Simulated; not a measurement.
# Simulated XPS, UPS and emission spectra of HgS

Aim: the valence spectrum of HgS from He I to hard X-rays, and which orbitals make each feature.

Program: an electronic-structure code. Level of theory: DFT, PBE, plane-wave PAW, default files, scalar-relativistic, in the first sound run; inputs show where later runs differ. Results are calculated unless marked as measured.

## (1) Set-up

It takes space group P3_221 (No. 154, trigonal). Conventional cell: a = 4.145 Å, b = 4.145 Å, c = 9.496 Å, α = 90.00°, β = 90.00°, γ = 120.00°. Nearest to Hg lie 2 S at 2.37 Å. S has 2 Hg at 2.37 Å nearest. Farther neighbours and most contacts between anions are not listed.

## (2) The base run

The base run gives the projected DOS, from which the spectra are built. The DOS is taken on a denser mesh than the density.

Contents of input.yaml:

```yaml
crystal:
  lattice:
    - [4.145, 0.0, 0.0]
    - [-2.0725, 3.5896752987, 0.0]
    - [0.0, 0.0, 9.496]
  atoms:
    - { symbol: Hg, position: [0.2802, 0.2802, 0.0] }
    - { symbol: Hg, position: [0.0, 0.7198, 0.3333333333] }
    - { symbol: Hg, position: [0.7198, 0.0, 0.6666666667] }
    - { symbol: S, position: [0.5111, 0.5111, 0.5] }
    - { symbol: S, position: [0.0, 0.4889, 0.8333333333] }
    - { symbol: S, position: [0.4889, 0.0, 0.1666666667] }
kpoints:
  mp_grid: { grid: [6, 6, 4] }
  band_path:
    path:
      - [[0.0, 0.0, 0.0], [0.5, 0.0, 0.0], [0.333333, 0.333333, 0.0], [0.0, 0.0, 0.0], [0.0, 0.0, 0.5], [0.5, 0.0, 0.5], [0.333333, 0.333333, 0.5], [0.0, 0.0, 0.5]]
      - [[0.5, 0.0, 0.5], [0.5, 0.0, 0.0]]
      - [[0.333333, 0.333333, 0.5], [0.333333, 0.333333, 0.0]]
    npoints: 10
scf:
  occupations: { method: fermi_dirac, width: 0.02 }
  n_extra_bands: 16
hamiltonian:
  xc: pbe
  pseudopotentials: { kind: paw }
output:
  forces: true
  stress: true
  dos:
    projected: true
    de: 0.05
    e_range: [-30, 12]
    nscf_kmesh: { grid: [12, 12, 6] }
  fatbands: true
```

Started as:

```console
dft run input.yaml --threads 2 --pin off --max-ram 4096MiB --backend cpu --events-out ev --progress --plain --runs-dir out
```

Numbers of over 12 decimals in the logs are rounded to 6 here.

Log:

```text
scf.n_extra_bands = 16 over 39 filled bands (N_el = 78.0): the run solves 55 bands
Engine: dft, aarch64-unknown-linux-gnu
Pseudopotentials: kind: paw
Pseudopotential: Hg, paw, valence charge 20, recommended cutoff 420 eV (normal), Hg.paw
Pseudopotential: S, paw, valence charge 6, recommended cutoff 420 eV (normal), S.paw
Functional definition: PBE
  parameter kappa = 0.804
  parameter beta = 0.066725
  exchange = pbe_x(kappa = kappa, mu = beta*pi^2/3)
  correlation = pbe_c(beta = beta)
Crystal: 6 atoms, lattice volume = 141.293 Å³
Basis set: ecut = 420 eV, 2683 PW (Γ), exchange–correlation on 60×60×128 points (8 copies of the dense FFT grid, shifted against one another)
Bands: 55, of which v1, the nominal top of the filled ones, is band 39 counted from 1 (38 counted from 0)
Symmetry: 6 space group operations
Space group: P3221 (ITA 154), of the structure as read, at distance tolerance 5.2e-5 Å
k-points: 24 of 144 (time reversal used)
Non-local potential: Hg, projectors of the file, l = 0: 3, l = 1: 2, l = 2: 2, l = 3: 1
Non-local potential: S, projectors of the file, l = 0: 2, l = 1: 2, l = 2: 2
PAW form: soft (Blöchl's): semilocal exchange-correlation on the pseudo side does not see the compensation charge
PAW one-centre angular grid: Hg, 590 points (default); XC on 64 Gauss nodes
PAW one-centre angular grid: S, 110 points (default); XC on 64 Gauss nodes
Initial density: superposition of atomic densities (neutral atoms: chi_scale 0, normalization atom), corrected by the library's trained network
Initial wavefunctions: pseudopotential atomic-orbital guess
Functional: x = pbe(κ = 0.804, μ = 0.219515), c = pbe(β = 0.066725)
SCF iter   1: F=—  HF=-44147.271337 eV  |F-HF|=—  |Δ(HF+E_count)|=         —  Δρ=1.53e-3  dr2=2.45e-3  ethr=1.77e-3  ⟨swp⟩=6.2  Hψ=5682  notcnv=0  defer=98
preconditioner: auto → Resta (q_TF=auto, 2.471 Å⁻¹)  ε∞=4.2  [insulator: Δε(μ)=1.413 eV  Ē_g=12.826 eV  σ=0.020 eV  W_gap=1.00  n_scr=36 (ndim 8)  ℏωp=23.0 eV  f_vac=0.026  D(μ)=0.00/eV (n_scr^D=0)  ε∞_Penn≈4.2]
SCF iter   2: F=—  HF=-44147.272061 eV  |F-HF|=—  |Δ(HF+E_count)|=   7.25e-4  Δρ=7.37e-4  dr2=3.87e-4  ethr=3.14e-6  ⟨swp⟩=2.0  Hψ=2304  notcnv=0  defer=194
SCF iter   3: F=—  HF=-44147.272337 eV  |F-HF|=—  |Δ(HF+E_count)|=   2.76e-4  Δρ=2.32e-4  dr2=4.94e-5  ethr=4.96e-7  ⟨swp⟩=2.0  Hψ=1708  notcnv=0  defer=194
SCF iter   4: F=—  HF=-44147.272382 eV  |F-HF|=—  |Δ(HF+E_count)|=   4.48e-5  Δρ=4.45e-5  dr2=2.95e-6  ethr=6.33e-8  ⟨swp⟩=2.0  Hψ=1738  notcnv=0  defer=194
SCF iter   5: F=—  HF=-44147.272384 eV  |F-HF|=—  |Δ(HF+E_count)|=   1.22e-6  Δρ=1.72e-5  dr2=4.48e-7  ethr=3.78e-9  ⟨swp⟩=2.9  Hψ=1910  notcnv=0  defer=194
SCF iter   6: F=-44147.272384 eV  HF=-44147.272384 eV  |F-HF|=1.27e-8  |Δ(HF+E_count)|=   2.47e-7  Δρ=3.11e-6  dr2=1.43e-8  ethr=1.28e-10  ⟨swp⟩=11.8  Hψ=6355  notcnv=0
SCF 1 converged in 6 iterations: F = -44147.272384 eV  dr2 = 1.43e-8
  greatest PAW one-centre occupation: 1.000 electrons in one spin orbital (limit 2), on the Hg atom at site 2 (counted from 0), in its partial waves of l = 0
NSCF: frozen V_eff on 93 k-points
NSCF: frozen V_eff on 100 k-points
SCF converged after 6 iterations
Free energy (F): -44147.272384 eV
Harris-Foulkes:  -44147.272384 eV  (|F-HF|=1.27e-8)
Internal energy: -44147.272384 eV  (E = F + TS)
E sigma→0 (E₀):  -44147.272384 eV
Fermi energy:    9.648519 eV
--- Per-component energies (eV) ---
  E_band       = -1423.340216
  E_kinetic    = 2130.964461
  E_local      = -9767.159227  (includes V_loc(G=0)·N_el)
  E_nonlocal   = 303.551778
  E_hartree    = 4147.619028
  E_xc         = -952.213014
  E_vxc        = -1048.657801  (∫ρ·V_xc dr)
  E_paw        = -31633.418269  (= ΣΔE_a)
  E_vpaw       = -1337.274254  (= ΣTr[D̂ρ^β])
  E_aug_tail   = 0.002792  (compensation charges beyond the density's cutoff)
  E_ewald      = -8376.619933
  E_smearing   = -0.000000  (= −TS)
  E_closure    = 0.000000  (closes the sum)
  Σ components = -44147.272384   (vs F -44147.272384, Δ=0.00e0)
--- Forces (eV/Å), atoms counted from 1 ---
  atom   1  Hg    -0.00675806    -0.01170530     0.00000000
  atom   2  Hg    -0.00675806     0.01170530     0.00000000
  atom   3  Hg     0.01351612    -0.00000000     0.00000000
  atom   4  S     -0.16854942    -0.29193617     0.00000000
  atom   5  S     -0.16854942     0.29193617    -0.00000000
  atom   6  S      0.33709885     0.00000000     0.00000000
  max |Σ_I F_I| component: 5.55e-17 eV/Å
--- Stress (GPa, compression-positive) ---
        4.067408       0.000000       0.000000
        0.000000       4.067408      -0.000000
        0.000000       0.000000       4.475295
  P = ⅓ Tr σ = 4.2034 GPa (42.034 kbar)
--- Band table (eV; the first three rows and the last of 24) ---
  k-point 0: bands = [... 35 lower, 7.5240, 8.5759, 8.8955, 8.8955, 10.3435, 12.2858, 12.2858, 13.8293, ... 12 higher]
  k-point 1: bands = [... 35 lower, 7.6520, 8.7262, 8.8456, 8.9295, 10.6051, 11.9650, 12.0886, 13.7230, ... 12 higher]
  k-point 2: bands = [... 35 lower, 7.6164, 8.8232, 8.8916, 8.8916, 11.2639, 11.2639, 11.9392, 13.7466, ... 12 higher]
  k-point 23: bands = [... 35 lower, 6.8919, 6.9634, 6.9634, 8.3438, 11.6695, 12.3242, 12.3242, 13.8637, ... 12 higher]
```

Wall time 62 s (2 threads of Arm Neoverse V2, shared host); peak memory 0.62 GiB.

Numbers from this step:

- free energy: -44147.2724 eV
- Fermi energy: 9.649 eV
- symmetry operations: 6
- pressure: 4.203 GPa
- gap on the k-mesh: 1.414 eV
- zero of energy: valence-band maximum
- share of occupied states in no projected shell: 0.0096 of the occupied states in the window
- gap on the path: 1.414 eV
- least direct gap on the path: 1.448 eV
- valence top on path: 2.00e-4 eV

The electronic bands at the labelled points (eV, zero at the valence-band maximum; v1 is the highest filled band, c1 the lowest empty one):

```csv
point,v4,v3,v2,v1,c1,c2,c3,c4
Γ,-1.41,-0.35,-0.03,-0.03,1.41,3.36,3.36,4.90
halfway,-1.54,-1.12,-0.55,-0.26,2.39,3.13,3.79,3.95
M,-2.04,-1.11,-0.75,-0.67,1.77,3.02,3.02,3.42
halfway,-1.81,-1.23,-0.95,-0.94,2.05,2.84,3.51,4.29
K,-2.62,-1.34,-0.82,-0.82,2.46,2.78,2.78,5.58
halfway,-1.54,-1.19,-1.07,-0.26,2.81,2.97,3.61,4.52
Γ,-1.41,-0.35,-0.03,-0.03,1.41,3.36,3.36,4.90
halfway,-1.28,-0.20,-0.08,0.00,1.68,3.04,3.16,4.79
A,-1.31,-0.11,-0.04,-0.04,2.33,2.33,3.01,4.82
halfway,-1.52,-0.91,-0.69,-0.29,2.51,2.93,3.56,4.15
L,-1.81,-1.75,-0.74,-0.69,2.04,2.70,3.16,4.06
halfway,-2.17,-1.92,-1.11,-0.52,2.47,2.74,3.69,4.02
H,-2.04,-1.97,-1.97,-0.59,2.74,3.40,3.40,4.93
halfway,-1.51,-1.00,-0.81,-0.50,2.65,2.86,3.65,4.66
A,-1.31,-0.11,-0.04,-0.04,2.33,2.33,3.01,4.82
jump to L,-1.81,-1.75,-0.74,-0.69,2.04,2.70,3.16,4.06
halfway,-1.91,-1.48,-0.84,-0.60,2.13,2.40,3.35,3.70
M,-2.04,-1.11,-0.75,-0.67,1.77,3.02,3.02,3.42
jump to H,-2.04,-1.97,-1.97,-0.59,2.74,3.40,3.40,4.93
halfway,-2.26,-1.60,-1.46,-0.56,2.64,2.81,3.26,5.20
K,-2.62,-1.34,-0.82,-0.82,2.46,2.78,2.78,5.58
```

Of the projections kept (Hg s, Hg d, S s, S p, not projected), the largest for each band there; the rest of the weight can lie on other orbitals:

```csv
point,v4,v3,v2,v1,c1,c2,c3,c4
Γ,Hg s 0.40,S p 0.93,S p 0.88,S p 0.88,S p 0.48,not projected 0.47,not projected 0.47,not projected 0.57
M,S p 0.93,S p 0.86,S p 0.84,S p 0.84,S p 0.37,S p 0.39,Hg s 0.33,not projected 0.91
K,S p 0.83,S p 0.89,S p 0.84,S p 0.84,Hg s 0.36,S p 0.37,S p 0.37,not projected 0.72
Γ,Hg s 0.40,S p 0.93,S p 0.88,S p 0.88,S p 0.48,not projected 0.47,not projected 0.47,not projected 0.57
A,S p 0.88,S p 0.91,S p 0.86,S p 0.86,S p 0.43,S p 0.43,not projected 1.00,Hg s 0.45
L,S p 0.71,S p 0.84,S p 0.78,S p 0.84,S p 0.39,S p 0.52,not projected 0.92,not projected 0.39
```

The DOS has structure finer than the step of the table below, so its rows give means over 1 eV, whole bins alone (the curve runs from -14.8 to 10.1 eV). Peaks (eV: height): total -12.0: 8.88, -6.4: 19.5, -5.8: 47.0, -4.1: 9.31; Hg 5d -6.4: 17.6, -5.8: 46.4; S 3p -4.1: 3.45, -1.8: 5.08, -1.1: 4.88, -0.5: 6.15; S 3s -12.7: 5.97, -12.0: 8.37; Hg 6s -4.1: 3.36, -3.6: 1.70, 2.5: 1.55, 3.5: 1.83.

* holds the states left over by the projection beside any projected weight of its own. DOS against E, zero at the valence-band maximum; means over each step; values in states/eV/cell:

```csv
E (eV),total,Hg 5d,S 3p,S 3s,Hg 6s,Hg 6p*
-14,0,0,0,0,0,0
-13,3.00,0.348,0.0392,2.22,0.387,0.00180
-12,3.00,0.171,0.0281,2.67,0.107,0.00707
-11,0,0,0,0,0,0
-10,0,0,0,0,0,0
-9,0,0,0,0,0,0
-8,1.43,0.991,0.336,0.0214,0.0755,0.00956
-7,8.39,6.85,1.15,0.217,0.138,0.0338
-6,19.9,19.0,0.564,0.193,0.0970,0.0329
-5,0.434,0.284,0.0602,0.0356,0.0520,0.00186
-4,5.09,1.04,2.08,0.169,1.76,0.0460
-3,2.43,0.190,1.75,0.0950,0.318,0.0752
-2,4.16,0.269,3.51,0.0531,0.174,0.154
-1,4.84,0.400,4.07,0.0374,0.165,0.174
0,1.35,0.126,1.14,0.00349,0.0458,0.0318
1,0.00530,5.7e-4,0.00238,7.3e-4,0.00151,1.0e-4
2,1.46,0.0716,0.575,0.0827,0.510,0.224
3,3.38,0.112,1.24,0.118,1.17,0.738
4,2.81,0.0482,0.585,0.0305,0.532,1.61
5,2.42,0.0106,0.143,0.00567,0.0897,2.18
6,3.59,0.0174,0.172,0.00805,0.123,3.27
7,4.14,0.0231,0.184,0.00832,0.136,3.79
8,2.06,0.00454,0.0375,0.00151,0.0186,1.99
9,3.07,0.00338,0.0387,0.00156,0.00968,3.02
```

This run's widths, added to any smearing of the DOS itself: Gaussian 0.35 eV, Lorentzian 0.1 eV plus 0.05 an eV of depth. Table of intensity by binding energy, zero at the valence-band maximum; values in % of the maximum within 13 eV:

```csv
binding energy (eV),40.8 eV,1486.7 eV,9251.7 eV
-1.0,0.243,0.276,0.270
-0.5,0.319,0.376,0.354
0.0,1.01,1.36,1.09
0.5,3.03,4.37,3.44
1.0,2.98,4.37,3.32
1.5,2.81,4.24,3.23
2.0,2.63,3.98,3.16
2.5,2.36,3.45,3.10
3.0,2.52,3.54,3.79
3.5,4.08,5.58,7.07
4.0,7.98,10.2,13.5
4.5,6.81,7.84,9.43
5.0,9.37,9.62,9.89
5.5,38.5,38.8,38.9
6.0,99.0,99.0,99.0
6.5,72.3,72.7,72.7
7.0,34.2,34.8,34.7
7.5,16.1,16.6,16.6
8.0,7.11,7.33,7.37
8.5,2.84,2.96,2.98
9.0,1.68,1.80,1.81
9.5,1.17,1.31,1.33
10.0,0.900,1.10,1.13
10.5,0.776,1.09,1.13
11.0,0.793,1.38,1.44
11.5,1.15,2.64,2.76
12.0,2.48,6.61,6.94
12.5,3.47,8.65,9.31
13.0,2.56,6.04,6.70
13.5,1.08,2.44,2.72
14.0,0.528,1.08,1.19
14.5,0.340,0.638,0.690
```

Maxima picked by a test of local sharpness, so broad peaks and shoulders can be missing; peaks within 0.45 eV of a curve's cut are left out. Valence peaks, by row:

```csv
photon energy (eV),binding energy (eV),height (% of the maximum within 13 eV),main shell,its share (%)
40.8,6.018,100,Hg 5d,99.81
40.8,4.168,8.561,Hg 5d,95.81
1487,12.47,8.679,S 3s,75.81
1487,6.018,100,Hg 5d,99.2
1487,4.118,10.77,Hg 5d,75.49
9252,12.52,9.342,S 3s,70.31
9252,6.018,100,Hg 5d,99.13
9252,4.118,14.17,Hg 5d,57.36
```

Shapes are the site's partial DOS without matrix elements, which overweights lines from ligand s bands. The intensity by emission energy less the core level's binding energy, zero at the valence-band maximum; read off at these points; values in % of the unpolarised maximum:

```csv
emission energy less the core level's binding energy (eV),S K-beta,"S K-beta, E along x","S K-beta, E along y","S K-beta, E along z","S L2,3"
-14.0,0.694,0.725,0.725,0.631,12.6
-13.0,1.28,1.41,1.41,1.02,70.0
-12.0,1.41,1.49,1.49,1.26,81.0
-11.0,1.30,1.26,1.26,1.40,13.9
-10.0,1.82,1.64,1.64,2.16,4.03
-9.0,3.54,2.93,2.93,4.76,2.14
-8.0,11.4,8.43,8.43,17.4,2.71
-7.0,24.6,23.2,23.2,27.6,7.74
-6.6,26.0,26.0,26.0,26.0,8.06
-6.0,20.1,20.3,20.3,19.6,7.38
-5.0,18.3,18.1,18.1,18.6,3.26
-4.0,45.9,42.2,42.2,53.2,6.28
-3.0,58.2,56.5,56.5,61.5,4.22
-2.0,89.9,99.5,99.5,70.8,2.48
-1.4,99.8,109,109,80.8,2.26
-1.3,99.9,108,108,82.8,2.16
-1.0,97.6,103,103,86.4,1.75
0.0,43.8,46.5,46.5,38.4,0.405
1.0,8.47,9.02,9.02,7.38,0.173
```

Window up to 10.1 eV. Shell moments, by row:

```csv
element,shell,occupied states an atom,centre of occupied part (eV),rms width of occupied part (eV),centre up to the window's top (eV),rms width up to the window's top (eV)
Hg,6s,1.106,-5.194,3.426,-1.374,5.104
Hg,6p*,0.1892,-2.651,2.264,6.578,2.537
Hg,5d,9.884,-6.152,1.359,-6.055,1.674
S,3s,1.905,-11.38,2.738,-10.75,3.997
S,3p,4.908,-2.69,2.133,-1.608,3.159
```

The spectra weight each projected shell by its atomic cross section (Dirac–Hartree–Slater) and angular factor, for linear light with the analyser at 0° from the polarisation. Broadening, on top of any smearing of the DOS itself: a Gaussian of 0.35 eV and a Lorentzian of 0.1 eV plus 0.05 times the binding energy (full widths), Fermi edge at 77 K. Curves are cut 10 eV under the photon energy, above any shell that the free atom's threshold puts out of reach, or at the lower edge of the window: 14.9 eV at 40.8 eV, 14.9 eV at 1486.7 eV and 14.9 eV at 9251.7 eV. A star in tables and legends marks shells that hold the states left over by the projection (1.0 % of the filled ones), a stand-in for orbitals that the files don't project on. Dipole terms alone, which is rough above 3 keV; no background, satellites or final-state effects.

How the area divides among the shells (%):

```csv
shell,40.8 eV,1486.7 eV,9251.7 eV
Hg 6s,0.0,1.4,5.7
Hg 5d,96.7,87.3,86.1
S 3s,2.0,7.6,7.6
S 3p,1.2,3.6,0.4
```

Cross sections used, in Mb an electron:

```csv
shell,40.8 eV,1486.7 eV,9251.7 eV
Hg 6s,0.016,3.3e-4,1.3e-5
Hg 5d,4.1,0.0028,3.1e-5
S 3s,0.21,9.8e-4,1.0e-5
S 3p,0.14,2.5e-4,5.0e-7
```

At this lattice the functional leaves a pressure of 4.2 GPa, which widens the bands against the functional's own equilibrium.

(Part 1 of 3 ends here.)

[Logs are printed without paths, hosts, clocks, repeated set-up lines and the standing remarks that a program may print on its own settings, such as how far it seeks lower states.]

[Hosts, paths, dates, database ids (printed as entryN), source tags and the programs' standing remarks are cut or masked in the printed files.]

[Maps of the electrostatic potential energy from the program leave out the sawtooth potential of an applied field or a dipole correction, so their vacuum need not be flat; work functions include it.]

[Peak lists hold at most the 14 tallest peaks of each spectrum; further lines can be left out.]
